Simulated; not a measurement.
# The ZnSe/CdS superlattice along [001]: levels across the interface

Aim: core levels and layer-resolved states across the ZnSe/CdS superlattice along [001]. Spin–orbit coupling is left out of the bands unless a step names it.

Method: DFT, LDA, plane-wave PAW, default files, scalar-relativistic.

### 1. The structure

The cell holds 16 atoms: 4 Zn, 4 Se, 4 Cd and 4 S. Its edges and angles: a = 4.008 Å, b = 4.008 Å, c = 23.365 Å, α = 90.0°, β = 90.0°, γ = 90.0°. It derives from ZnSe and CdS. How the cell was made: superlattice; lower half ZnSe; upper half CdS; 8 atomic planes a side; in-plane lattice 5.6676 Å as the cubic edge. The structure's axis is c.

### 2. Relaxation

Atoms near a foreign or missing neighbour move off the ideal sites, so they are relaxed first.

Input file input.yaml:

```yaml
crystal:
  lattice:
    - [4.0075983931, 0.0, 0.0]
    - [0.0, 4.0075983931, 0.0]
    - [0.0, 0.0, 23.36508]
  atoms:
    - { symbol: Zn, position: [0.0, 0.0, 0.0] }
    - { symbol: Se, position: [0.5, 0.0, 0.0606417782] }
    - { symbol: Zn, position: [0.5, 0.5, 0.1212835565] }
    - { symbol: Se, position: [0.0, 0.5, 0.1819253347] }
    - { symbol: Zn, position: [0.0, 0.0, 0.242567113] }
    - { symbol: Se, position: [0.5, 0.0, 0.3032088912] }
    - { symbol: Zn, position: [0.5, 0.5, 0.3638506695] }
    - { symbol: Se, position: [0.0, 0.5, 0.4244924477] }
    - { symbol: Cd, position: [0.0, 0.0, 0.4851342259] }
    - { symbol: S, position: [0.5, 0.0, 0.5494924477] }
    - { symbol: Cd, position: [0.5, 0.5, 0.6138506695] }
    - { symbol: S, position: [0.0, 0.5, 0.6782088912] }
    - { symbol: Cd, position: [0.0, 0.0, 0.742567113] }
    - { symbol: S, position: [0.5, 0.0, 0.8069253347] }
    - { symbol: Cd, position: [0.5, 0.5, 0.8712835565] }
    - { symbol: S, position: [0.0, 0.5, 0.9356417782] }
kpoints:
  mp_grid: { grid: [6, 6, 1] }
scf:
  occupations: { method: fermi_dirac, width: 0.02 }
  n_extra_bands: 16
hamiltonian:
  xc: lda
  pseudopotentials: { kind: paw }
output:
  forces: true
relax:
  f_tol: 0.03
  max_steps: 40
  cell: { fix: [a, b, angles] }
```

Run with:

```sh
> dft run input.yaml --threads 4 --pin off --max-ram 10240MiB --backend cpu --events-out ev --progress --plain --runs-dir out
```

Numbers of over 12 decimals in the logs are rounded to 6 here.

What it wrote:

```text
scf.n_extra_bands = 16 over 108 filled bands (N_el = 216.0): the run solves 124 bands
Engine: dft, aarch64-unknown-linux-gnu
Pseudopotentials: kind: paw
Pseudopotential: Zn, paw, valence charge 12, recommended cutoff 420 eV (normal), Zn.paw
Pseudopotential: Se, paw, valence charge 16, recommended cutoff 420 eV (normal), Se.paw
Pseudopotential: Cd, paw, valence charge 20, recommended cutoff 420 eV (normal), Cd.paw
Pseudopotential: S, paw, valence charge 6, recommended cutoff 420 eV (normal), S.paw
Functional definition: SPW92
  exchange = slater_x
  correlation = pw_c
Crystal: 16 atoms, lattice volume = 375.263 Å³
Basis set: ecut = 420 eV, 7327 PW (Γ)
Bands: 124, of which v1, the nominal top of the filled ones, is band 108 counted from 1 (107 counted from 0)
Symmetry: 4 space group operations
Space group: Pmm2 (ITA 25), of the structure as read, at distance tolerance 7.2e-5 Å
k-points: 16 of 36
Non-local potential: Zn, projectors of the file, l = 0: 2, l = 1: 2, l = 2: 3, l = 3: 1
Non-local potential: Se, projectors of the file, l = 0: 2, l = 1: 2, l = 2: 3, l = 3: 1
Non-local potential: Cd, projectors of the file, l = 0: 3, l = 1: 2, l = 2: 2, l = 3: 1
Non-local potential: S, projectors of the file, l = 0: 2, l = 1: 2, l = 2: 2
PAW form: soft (Blöchl's): semilocal exchange-correlation on the pseudo side does not see the compensation charge
PAW frozen core: Zn, regenerated for the run's functional, and the local potential with it (the file was generated under x = pbe(κ = 0.804, μ = 0.219515), c = pbe(β = 0.066725))
PAW frozen core: Se, regenerated for the run's functional, and the local potential with it (the file was generated under x = pbe(κ = 0.804, μ = 0.219515), c = pbe(β = 0.066725))
PAW frozen core: Cd, regenerated for the run's functional, and the local potential with it (the file was generated under x = pbe(κ = 0.804, μ = 0.219515), c = pbe(β = 0.066725))
PAW frozen core: S, regenerated for the run's functional, and the local potential with it (the file was generated under x = pbe(κ = 0.804, μ = 0.219515), c = pbe(β = 0.066725))
PAW one-centre angular grid: Zn, 590 points (default); XC on 64 Gauss nodes
PAW one-centre angular grid: Se, 590 points (default); XC on 64 Gauss nodes
PAW one-centre angular grid: Cd, 590 points (default); XC on 64 Gauss nodes
PAW one-centre angular grid: S, 110 points (default); XC on 64 Gauss nodes
Initial density: superposition of atomic densities (neutral atoms: chi_scale 0, normalization atom), corrected by the library's trained network
Initial wavefunctions: pseudopotential atomic-orbital guess
Functional: x = slater, c = lda
SCF iter   1: F=—  HF=-70477.562856 eV  |F-HF|=—  |Δ(HF+E_count)|=         —  Δρ=7.20e-3  dr2=1.89e-1  ethr=1.77e-3  ⟨swp⟩=6.1  Hψ=6877  notcnv=0  defer=13
preconditioner: auto → Resta (q_TF=auto, 2.488 Å⁻¹)  ε∞=5.8  [insulator: Δε(μ)=0.777 eV  Ē_g=10.500 eV  σ=0.020 eV  W_gap=1.00  n_scr=114 (ndim 8)  ℏωp=23.0 eV  f_vac=0.121  D(μ)=0.00/eV (n_scr^D=0)  ε∞_Penn≈5.8]
SCF iter   2: F=—  HF=-70477.518203 eV  |F-HF|=—  |Δ(HF+E_count)|=   4.47e-2  Δρ=3.05e-3  dr2=3.51e-2  ethr=8.76e-5  ⟨swp⟩=2.0  Hψ=3437  notcnv=0  defer=143
SCF iter   3: F=—  HF=-70477.509939 eV  |F-HF|=—  |Δ(HF+E_count)|=   8.26e-3  Δρ=1.33e-3  dr2=4.41e-3  ethr=1.62e-5  ⟨swp⟩=2.0  Hψ=2863  notcnv=0  defer=143
SCF iter   4: F=—  HF=-70477.508970 eV  |F-HF|=—  |Δ(HF+E_count)|=   9.68e-4  Δρ=5.65e-4  dr2=9.92e-4  ethr=2.04e-6  ⟨swp⟩=2.0  Hψ=2601  notcnv=0  defer=143
SCF iter   5: F=—  HF=-70477.508648 eV  |F-HF|=—  |Δ(HF+E_count)|=   3.22e-4  Δρ=1.55e-4  dr2=1.11e-4  ethr=4.59e-7  ⟨swp⟩=2.0  Hψ=2500  notcnv=0  defer=143
SCF iter   6: F=—  HF=-70477.508786 eV  |F-HF|=—  |Δ(HF+E_count)|=   1.37e-4  Δρ=5.71e-5  dr2=1.42e-5  ethr=5.16e-8  ⟨swp⟩=2.0  Hψ=2929  notcnv=0  defer=143
SCF iter   7: F=—  HF=-70477.508977 eV  |F-HF|=—  |Δ(HF+E_count)|=   1.91e-4  Δρ=2.41e-5  dr2=1.60e-6  ethr=6.56e-9  ⟨swp⟩=2.0  Hψ=2566  notcnv=0  defer=143
SCF iter   8: F=—  HF=-70477.508977 eV  |F-HF|=—  |Δ(HF+E_count)|=   2.93e-7  Δρ=1.36e-5  dr2=4.34e-7  ethr=7.42e-10  ⟨swp⟩=2.0  Hψ=3210  notcnv=0  defer=143
SCF iter   9: F=-70477.508977 eV  HF=-70477.508977 eV  |F-HF|=2.53e-9  |Δ(HF+E_count)|=   1.31e-7  Δρ=3.61e-6  dr2=4.06e-8  ethr=4.63e-11  ⟨swp⟩=3.0  Hψ=7762  notcnv=0
SCF 1 converged in 9 iterations: F = -70477.508977 eV  dr2 = 4.06e-8
  greatest PAW one-centre occupation: 1.000 electrons in one spin orbital (limit 2), on the Cd atom at site 8 (counted from 0), in its partial waves of l = 0
relax step   1: F+E_penalty+E_count = -70477.50897653 eV  Δ(F+E_penalty+E_count) = +0.000e0 eV  max|allowed force component| = 1.535e0 eV/Å  Δτ_max = 0.0000 Å  P = -1.803 GPa  Ω = 375.263 Å³  fix = [a, b, alpha, beta, gamma]  reactions: a -1.884, b -1.102 GPa  (9 SCF iters, dr2 threshold 1.00e-7 eV, accepted)
Crystal: 16 atoms, lattice volume = 365.906 Å³
Basis set: ecut = 420 eV, 7141 PW (Γ)
Initial density: handed on by an earlier stage of this run
Initial wavefunctions: those handed on with the density
iter 1 solved again at ethr=1.73e-4 eV; its pass at ethr=3.10e-3 eV (dr2=3.73e-1 eV) is discarded
SCF iter   1: F=—  HF=-70478.061003 eV  |F-HF|=—  |Δ(HF+E_count)|=         —  Δρ=1.24e-2  dr2=3.82e-1  ethr=1.73e-4  ⟨swp⟩=2.6  Hψ=8917  notcnv=0
preconditioner: auto → Resta (q_TF=auto, 2.499 Å⁻¹)  ε∞=5.8  [insulator: Δε(μ)=0.828 eV  Ē_g=10.667 eV  σ=0.020 eV  W_gap=1.00  n_scr=114 (ndim 8)  ℏωp=23.3 eV  f_vac=0.098  D(μ)=0.00/eV (n_scr^D=0)  ε∞_Penn≈5.8]
SCF iter   2: F=—  HF=-70477.951779 eV  |F-HF|=—  |Δ(HF+E_count)|=   1.09e-1  Δρ=5.96e-3  dr2=7.46e-2  ethr=1.73e-4  ⟨swp⟩=3.5  Hψ=3856  notcnv=0  defer=2
SCF iter   3: F=—  HF=-70477.931086 eV  |F-HF|=—  |Δ(HF+E_count)|=   2.07e-2  Δρ=1.16e-3  dr2=3.75e-3  ethr=3.45e-5  ⟨swp⟩=3.0  Hψ=3875  notcnv=0  defer=122
SCF iter   4: F=—  HF=-70477.931473 eV  |F-HF|=—  |Δ(HF+E_count)|=   3.87e-4  Δρ=7.85e-4  dr2=1.67e-3  ethr=1.74e-6  ⟨swp⟩=2.6  Hψ=3478  notcnv=0  defer=133
SCF iter   5: F=—  HF=-70477.930806 eV  |F-HF|=—  |Δ(HF+E_count)|=   6.67e-4  Δρ=2.56e-4  dr2=3.01e-4  ethr=7.72e-7  ⟨swp⟩=2.0  Hψ=2561  notcnv=0  defer=133
SCF iter   6: F=—  HF=-70477.930919 eV  |F-HF|=—  |Δ(HF+E_count)|=   1.13e-4  Δρ=1.02e-4  dr2=5.37e-5  ethr=1.39e-7  ⟨swp⟩=2.1  Hψ=3474  notcnv=0  defer=138
SCF iter   7: F=—  HF=-70477.930912 eV  |F-HF|=—  |Δ(HF+E_count)|=   6.90e-6  Δρ=3.18e-5  dr2=6.05e-6  ethr=2.49e-8  ⟨swp⟩=2.0  Hψ=3532  notcnv=0  defer=138
SCF iter   8: F=-70477.930911 eV  HF=-70477.930912 eV  |F-HF|=7.03e-7  |Δ(HF+E_count)|=   4.65e-7  Δρ=1.52e-5  dr2=7.93e-7  ethr=7.41e-10  ⟨swp⟩=5.0  Hψ=7759  notcnv=0
SCF 2 converged in 8 iterations: F = -70477.930911 eV  dr2 = 7.93e-7
relax step   2: F+E_penalty+E_count = -70477.93091120 eV  Δ(F+E_penalty+E_count) = -4.219e-1 eV  max|allowed force component| = 2.860e-1 eV/Å  Δτ_max = 0.1740 Å  P = -0.575 GPa  Ω = 365.906 Å³  energy of the carried Pulay correction = +1.720e-3 eV  fix = [a, b, alpha, beta, gamma]  reactions: a -0.475, b -0.767 GPa  (8 SCF iters, dr2 threshold 1.60e-6 eV, accepted)
Crystal: 16 atoms, lattice volume = 363.677 Å³
Basis set: ecut = 420 eV, 7107 PW (Γ)
iter 1 solved again at ethr=2.30e-6 eV; its pass at ethr=3.10e-3 eV (dr2=4.96e-3 eV) is discarded
SCF iter   1: F=—  HF=-70477.943989 eV  |F-HF|=—  |Δ(HF+E_count)|=         —  Δρ=1.27e-3  dr2=4.41e-3  ethr=2.30e-6  ⟨swp⟩=2.9  Hψ=9026  notcnv=0
preconditioner: auto → Resta (q_TF=auto, 2.501 Å⁻¹)  ε∞=5.8  [insulator: Δε(μ)=0.886 eV  Ē_g=10.676 eV  σ=0.020 eV  W_gap=1.00  n_scr=114 (ndim 8)  ℏωp=23.4 eV  f_vac=0.099  D(μ)=0.00/eV (n_scr^D=0)  ε∞_Penn≈5.8]
SCF iter   2: F=—  HF=-70477.942959 eV  |F-HF|=—  |Δ(HF+E_count)|=   1.03e-3  Δρ=6.31e-4  dr2=9.24e-4  ethr=2.04e-6  ⟨swp⟩=2.3  Hψ=2755  notcnv=0
SCF iter   3: F=—  HF=-70477.942936 eV  |F-HF|=—  |Δ(HF+E_count)|=   2.34e-5  Δρ=1.83e-4  dr2=8.92e-5  ethr=4.28e-7  ⟨swp⟩=2.0  Hψ=3492  notcnv=0
SCF iter   4: F=—  HF=-70477.942914 eV  |F-HF|=—  |Δ(HF+E_count)|=   2.20e-5  Δρ=9.54e-5  dr2=3.09e-5  ethr=4.13e-8  ⟨swp⟩=3.0  Hψ=3638  notcnv=0
SCF iter   5: F=—  HF=-70477.942906 eV  |F-HF|=—  |Δ(HF+E_count)|=   8.06e-6  Δρ=3.86e-5  dr2=6.67e-6  ethr=1.43e-8  ⟨swp⟩=2.0  Hψ=2775  notcnv=0
SCF iter   6: F=-70477.942904 eV  HF=-70477.942904 eV  |F-HF|=4.63e-7  |Δ(HF+E_count)|=   1.37e-6  Δρ=1.22e-5  dr2=6.87e-7  ethr=7.41e-10  ⟨swp⟩=5.0  Hψ=7632  notcnv=0
SCF 3 converged in 6 iterations: F = -70477.942904 eV  dr2 = 6.87e-7
relax step   3: F+E_penalty+E_count = -70477.94290396 eV  Δ(F+E_penalty+E_count) = -1.199e-2 eV  max|allowed force component| = 5.202e-2 eV/Å  Δτ_max = 0.0385 Å  P = -0.184 GPa  Ω = 363.677 Å³  energy of the carried Pulay correction = +2.136e-3 eV  fix = [a, b, alpha, beta, gamma]  reactions: a -0.155, b -0.422 GPa  (6 SCF iters, dr2 threshold 1.60e-6 eV, accepted)
[...]
relax step   4: F+E_penalty+E_count = -70477.94314903 eV  Δ(F+E_penalty+E_count) = -2.451e-4 eV  max|allowed force component| = 7.652e-3 eV/Å  Δτ_max = 0.0058 Å  P = -0.196 GPa  Ω = 363.741 Å³  energy of the carried Pulay correction = +2.124e-3 eV  fix = [a, b, alpha, beta, gamma]  reactions: a -0.182, b -0.417 GPa  (5 SCF iters, dr2 threshold 1.69e-7 eV, accepted)
Initial wavefunctions: pseudopotential atomic-orbital guess (no wavefunctions were taken with the density)
iter 1 solved again at ethr=7.95e-8 eV; its pass at ethr=3.10e-3 eV (dr2=1.72e-4 eV) is discarded
SCF iter   1: F=—  HF=-70477.940887 eV  |F-HF|=—  |Δ(HF+E_count)|=         —  Δρ=4.52e-5  dr2=1.27e-6  ethr=7.95e-8  ⟨swp⟩=3.5  Hψ=13051  notcnv=0
preconditioner: auto → Resta (q_TF=auto, 2.501 Å⁻¹)  ε∞=5.8  [insulator: Δε(μ)=0.894 eV  Ē_g=10.675 eV  σ=0.020 eV  W_gap=1.00  n_scr=114 (ndim 8)  ℏωp=23.4 eV  f_vac=0.100  D(μ)=0.00/eV (n_scr^D=0)  ε∞_Penn≈5.8]
SCF iter   2: F=—  HF=-70477.941062 eV  |F-HF|=—  |Δ(HF+E_count)|=   1.75e-4  Δρ=3.18e-5  dr2=1.30e-6  ethr=5.88e-10  ⟨swp⟩=2.0  Hψ=3712  notcnv=0
SCF iter   3: F=—  HF=-70477.941062 eV  |F-HF|=—  |Δ(HF+E_count)|=   5.62e-9  Δρ=9.41e-6  dr2=8.05e-8  ethr=5.88e-10  ⟨swp⟩=2.0  Hψ=2428  notcnv=0
SCF iter   4: F=—  HF=-70477.941062 eV  |F-HF|=—  |Δ(HF+E_count)|=   8.11e-8  Δρ=2.81e-6  dr2=2.15e-8  ethr=3.73e-11  ⟨swp⟩=2.0  Hψ=3136  notcnv=0
SCF iter   5: F=—  HF=-70477.941062 eV  |F-HF|=—  |Δ(HF+E_count)|=   7.33e-9  Δρ=8.79e-7  dr2=2.35e-9  ethr=9.94e-12  ⟨swp⟩=2.0  Hψ=3456  notcnv=0
SCF iter   6: F=—  HF=-70477.941062 eV  |F-HF|=—  |Δ(HF+E_count)|=   2.10e-9  Δρ=3.64e-7  dr2=5.05e-10  ethr=1.09e-12  ⟨swp⟩=2.0  Hψ=3455  notcnv=0
SCF iter   7: F=-70477.941062 eV  HF=-70477.941062 eV  |F-HF|=7.28e-11  |Δ(HF+E_count)|=  1.46e-10  Δρ=1.71e-7  dr2=9.24e-11  ethr=1.00e-12  ⟨swp⟩=5.0  Hψ=7709  notcnv=0
SCF 5 converged in 7 iterations: F = -70477.941062 eV  dr2 = 9.24e-11
relax step   5: F+E_penalty+E_count = -70477.94106190 eV  Δ(F+E_penalty+E_count) = +2.087e-3 eV  max|allowed force component| = 7.695e-3 eV/Å  Δτ_max = 0.0000 Å  P = -0.195 GPa  Ω = 363.741 Å³  fix = [a, b, alpha, beta, gamma]  reactions: a -0.180, b -0.415 GPa  stress off target by 1.03e-2 GPa on what of the cell is left free  SCF on the basis re-selected at this cell (its energy is not comparable with the rows above)  (7 SCF iters)
basis re-selected at this cell: Δ(F+E_penalty+E_count) = +2.087e-3 eV, ΔP = +0.001 GPa vs the last step (what re-selecting the basis moved, of the pressure what is left beyond the Pulay correction that the steps carried, after the strain that the cell walked since its last selection, with what the two solves' SCF thresholds leave and, on support functions, any second-order correction that the steps lacked; it is no m [...]
SCF converged after 7 iterations
Free energy (F): -70477.941062 eV
Harris-Foulkes:  -70477.941062 eV  (|F-HF|=7.28e-11)
Internal energy: -70477.941062 eV  (E = F + TS)
E sigma→0 (E₀):  -70477.941062 eV
Fermi energy:    7.765336 eV
--- Per-component energies (eV) ---
  E_band       = -3515.052825
  E_kinetic    = 3459.600494
  E_local      = -35008.263970  (includes V_loc(G=0)·N_el)
  E_nonlocal   = 391.433307
  E_hartree    = 16207.314901
  E_xc         = -2046.522371
  E_vxc        = -1848.520959  (∫ρ·V_xc dr)
  E_paw        = -32397.181769  (= ΣΔE_a)
  E_vpaw       = -2923.927627  (= ΣTr[D̂ρ^β])
  E_aug_tail   = -0.003727  (compensation charges beyond the density's cutoff)
  E_ewald      = -21103.095007
  E_core_change = 18.777080  (= ΣΔE_core)
  E_smearing   = -0.000000  (= −TS)
  E_closure    = -0.000000  (closes the sum)
  Σ components = -70477.941062   (vs F -70477.941062, Δ=0.00e0)
--- Forces (eV/Å), atoms counted from 1 ---
  atom   1  Zn     0.00000000     0.00000000    -0.00766058
  atom   2  Se     0.00000000     0.00000000     0.00769387
  atom   3  Zn     0.00000000     0.00000000    -0.00634387
  atom   4  Se     0.00000000     0.00000000     0.00381688
  atom   5  Zn     0.00000000     0.00000000    -0.00152550
  atom   6  Se     0.00000000     0.00000000     0.00031857
  atom   7  Zn     0.00000000     0.00000000     0.00151973
  atom   8  Se     0.00000000     0.00000000     0.00227229
  atom   9  Cd     0.00000000     0.00000000    -0.00357003
  atom  10  S      0.00000000     0.00000000     0.00282088
  atom  11  Cd     0.00000000     0.00000000    -0.00233199
  atom  12  S      0.00000000     0.00000000     0.00166998
  atom  13  Cd     0.00000000     0.00000000    -0.00331881
  atom  14  S      0.00000000     0.00000000     0.00408658
  atom  15  Cd     0.00000000     0.00000000    -0.00337298
  atom  16  S      0.00000000     0.00000000     0.00391443
  max |Σ_I F_I| component: 1.05e-5 eV/Å
--- Stress (GPa, compression-positive) ---
       -0.180175       0.000000       0.000000
        0.000000      -0.415032       0.000000
        0.000000       0.000000       0.010279
  P = ⅓ Tr σ = -0.1950 GPa (-1.950 kbar)
--- Relaxed structure (4 steps of the walk, 4 accepted, 1 SCFs on fresh bases) ---
  F+E_penalty+E_count = -70477.94106190 eV   max|allowed force component| = 7.695e-3 eV/Å   (the final SCF, on the basis selected at the relaxed cell)
  cell:  # Å, volume = 363.7413 Å³
    - [4.0075983931, 0.0, 0.0]
    - [0.0, 4.0075983931, 0.0]
    - [0.0, 0.0, 22.647707]
  atoms:
    - { symbol: Zn, position: [0.0, 0.0, -0.0032975] }
    - { symbol: Se, position: [0.5, 0.0, 0.056642] }
    - { symbol: Zn, position: [0.5, 0.5, 0.116599] }
    - { symbol: Se, position: [0.0, 0.5, 0.176650] }
    - { symbol: Zn, position: [0.0, 0.0, 0.236734] }
    - { symbol: Se, position: [0.5, 0.0, 0.296786] }
    - { symbol: Zn, position: [0.5, 0.5, 0.356936] }
    - { symbol: Se, position: [0.0, 0.5, 0.416486] }
    - { symbol: Cd, position: [0.0, 0.0, 0.488357] }
    - { symbol: S, position: [0.5, 0.0, 0.553372] }
    - { symbol: Cd, position: [0.5, 0.5, 0.618458] }
    - { symbol: S, position: [0.0, 0.5, 0.683421] }
    - { symbol: Cd, position: [0.0, 0.0, 0.748425] }
    - { symbol: S, position: [0.5, 0.0, 0.813383] }
    - { symbol: Cd, position: [0.5, 0.5, 0.878389] }
    - { symbol: S, position: [0.0, 0.5, 0.943734] }
```

Elapsed: 84 s, on 4 threads of Arm Neoverse V2, shared host; peak memory 1.4 GiB; 5.5 min of CPU time.

Step by step:

| step | energy less that of the first step (eV) | largest force component (eV/Å) | pressure (GPa) | volume (Å³) |
| --- | --- | --- | --- | --- |
| 1 | 0.0000 | 1.5349 | -1.80 | 375.26 |
| 2 | -0.4219 | 0.2860 | -0.57 | 365.91 |
| 3 | -0.4339 | 0.0520 | -0.18 | 363.68 |
| 4 | -0.4342 | 0.0077 | -0.20 | 363.74 |
| 5* | -0.4321 | 0.0077 | -0.19 | 363.74 |

Relaxation steps marked * repeat the geometry before them on a plane-wave basis chosen anew for their cell, so energy and pressure can jump there.

Forces are held to the 4 operations that the run works with; a distortion that breaks them can't arise in this run.

| cell as run | before | after | change |
| --- | --- | --- | --- |
| a (Å) | 4.008 | 4.008 | +0.0 % |
| b (Å) | 4.008 | 4.008 | +0.0 % |
| c (Å) | 23.365 | 22.648 | -3.1 % |
| volume (Å³/atom) | 23.45 | 22.73 | -3.1 % |

The atoms that moved most (Å, as changes of fractional coordinates times the final cell):

| atom | dx | dy | dz | length |
| --- | --- | --- | --- | --- |
| S16 | 0.000 | 0.000 | 0.183 | 0.183 |
| Se8 | 0.000 | 0.000 | -0.181 | 0.181 |
| Cd15 | 0.000 | 0.000 | 0.161 | 0.161 |
| Zn7 | 0.000 | 0.000 | -0.157 | 0.157 |
| S14 | 0.000 | 0.000 | 0.146 | 0.146 |
| Se6 | 0.000 | 0.000 | -0.145 | 0.145 |
| Cd13 | 0.000 | 0.000 | 0.133 | 0.133 |
| Zn5 | 0.000 | 0.000 | -0.132 | 0.132 |

This step gave:

```
free energy         : -70477.9411 eV
Fermi energy        : 7.765 eV
gap by band count   : 0.8940 eV
symmetry operations : 4
pressure            : -0.1950 GPa
```

The relaxation ends with a largest force component of 0.0077 eV/Å.

(Part 1 of 4 ends here.)

[Logs are printed without paths, hosts, clocks, repeated set-up lines and the standing remarks that a program may print on its own settings, such as how far it seeks lower states.]

[Hosts, paths, dates, database ids (printed as entryN), source tags and the programs' standing remarks are cut or masked in the printed files.]

[Maps of the electrostatic potential energy from the program leave out the sawtooth potential of an applied field or a dipole correction, so their vacuum need not be flat; work functions include it.]
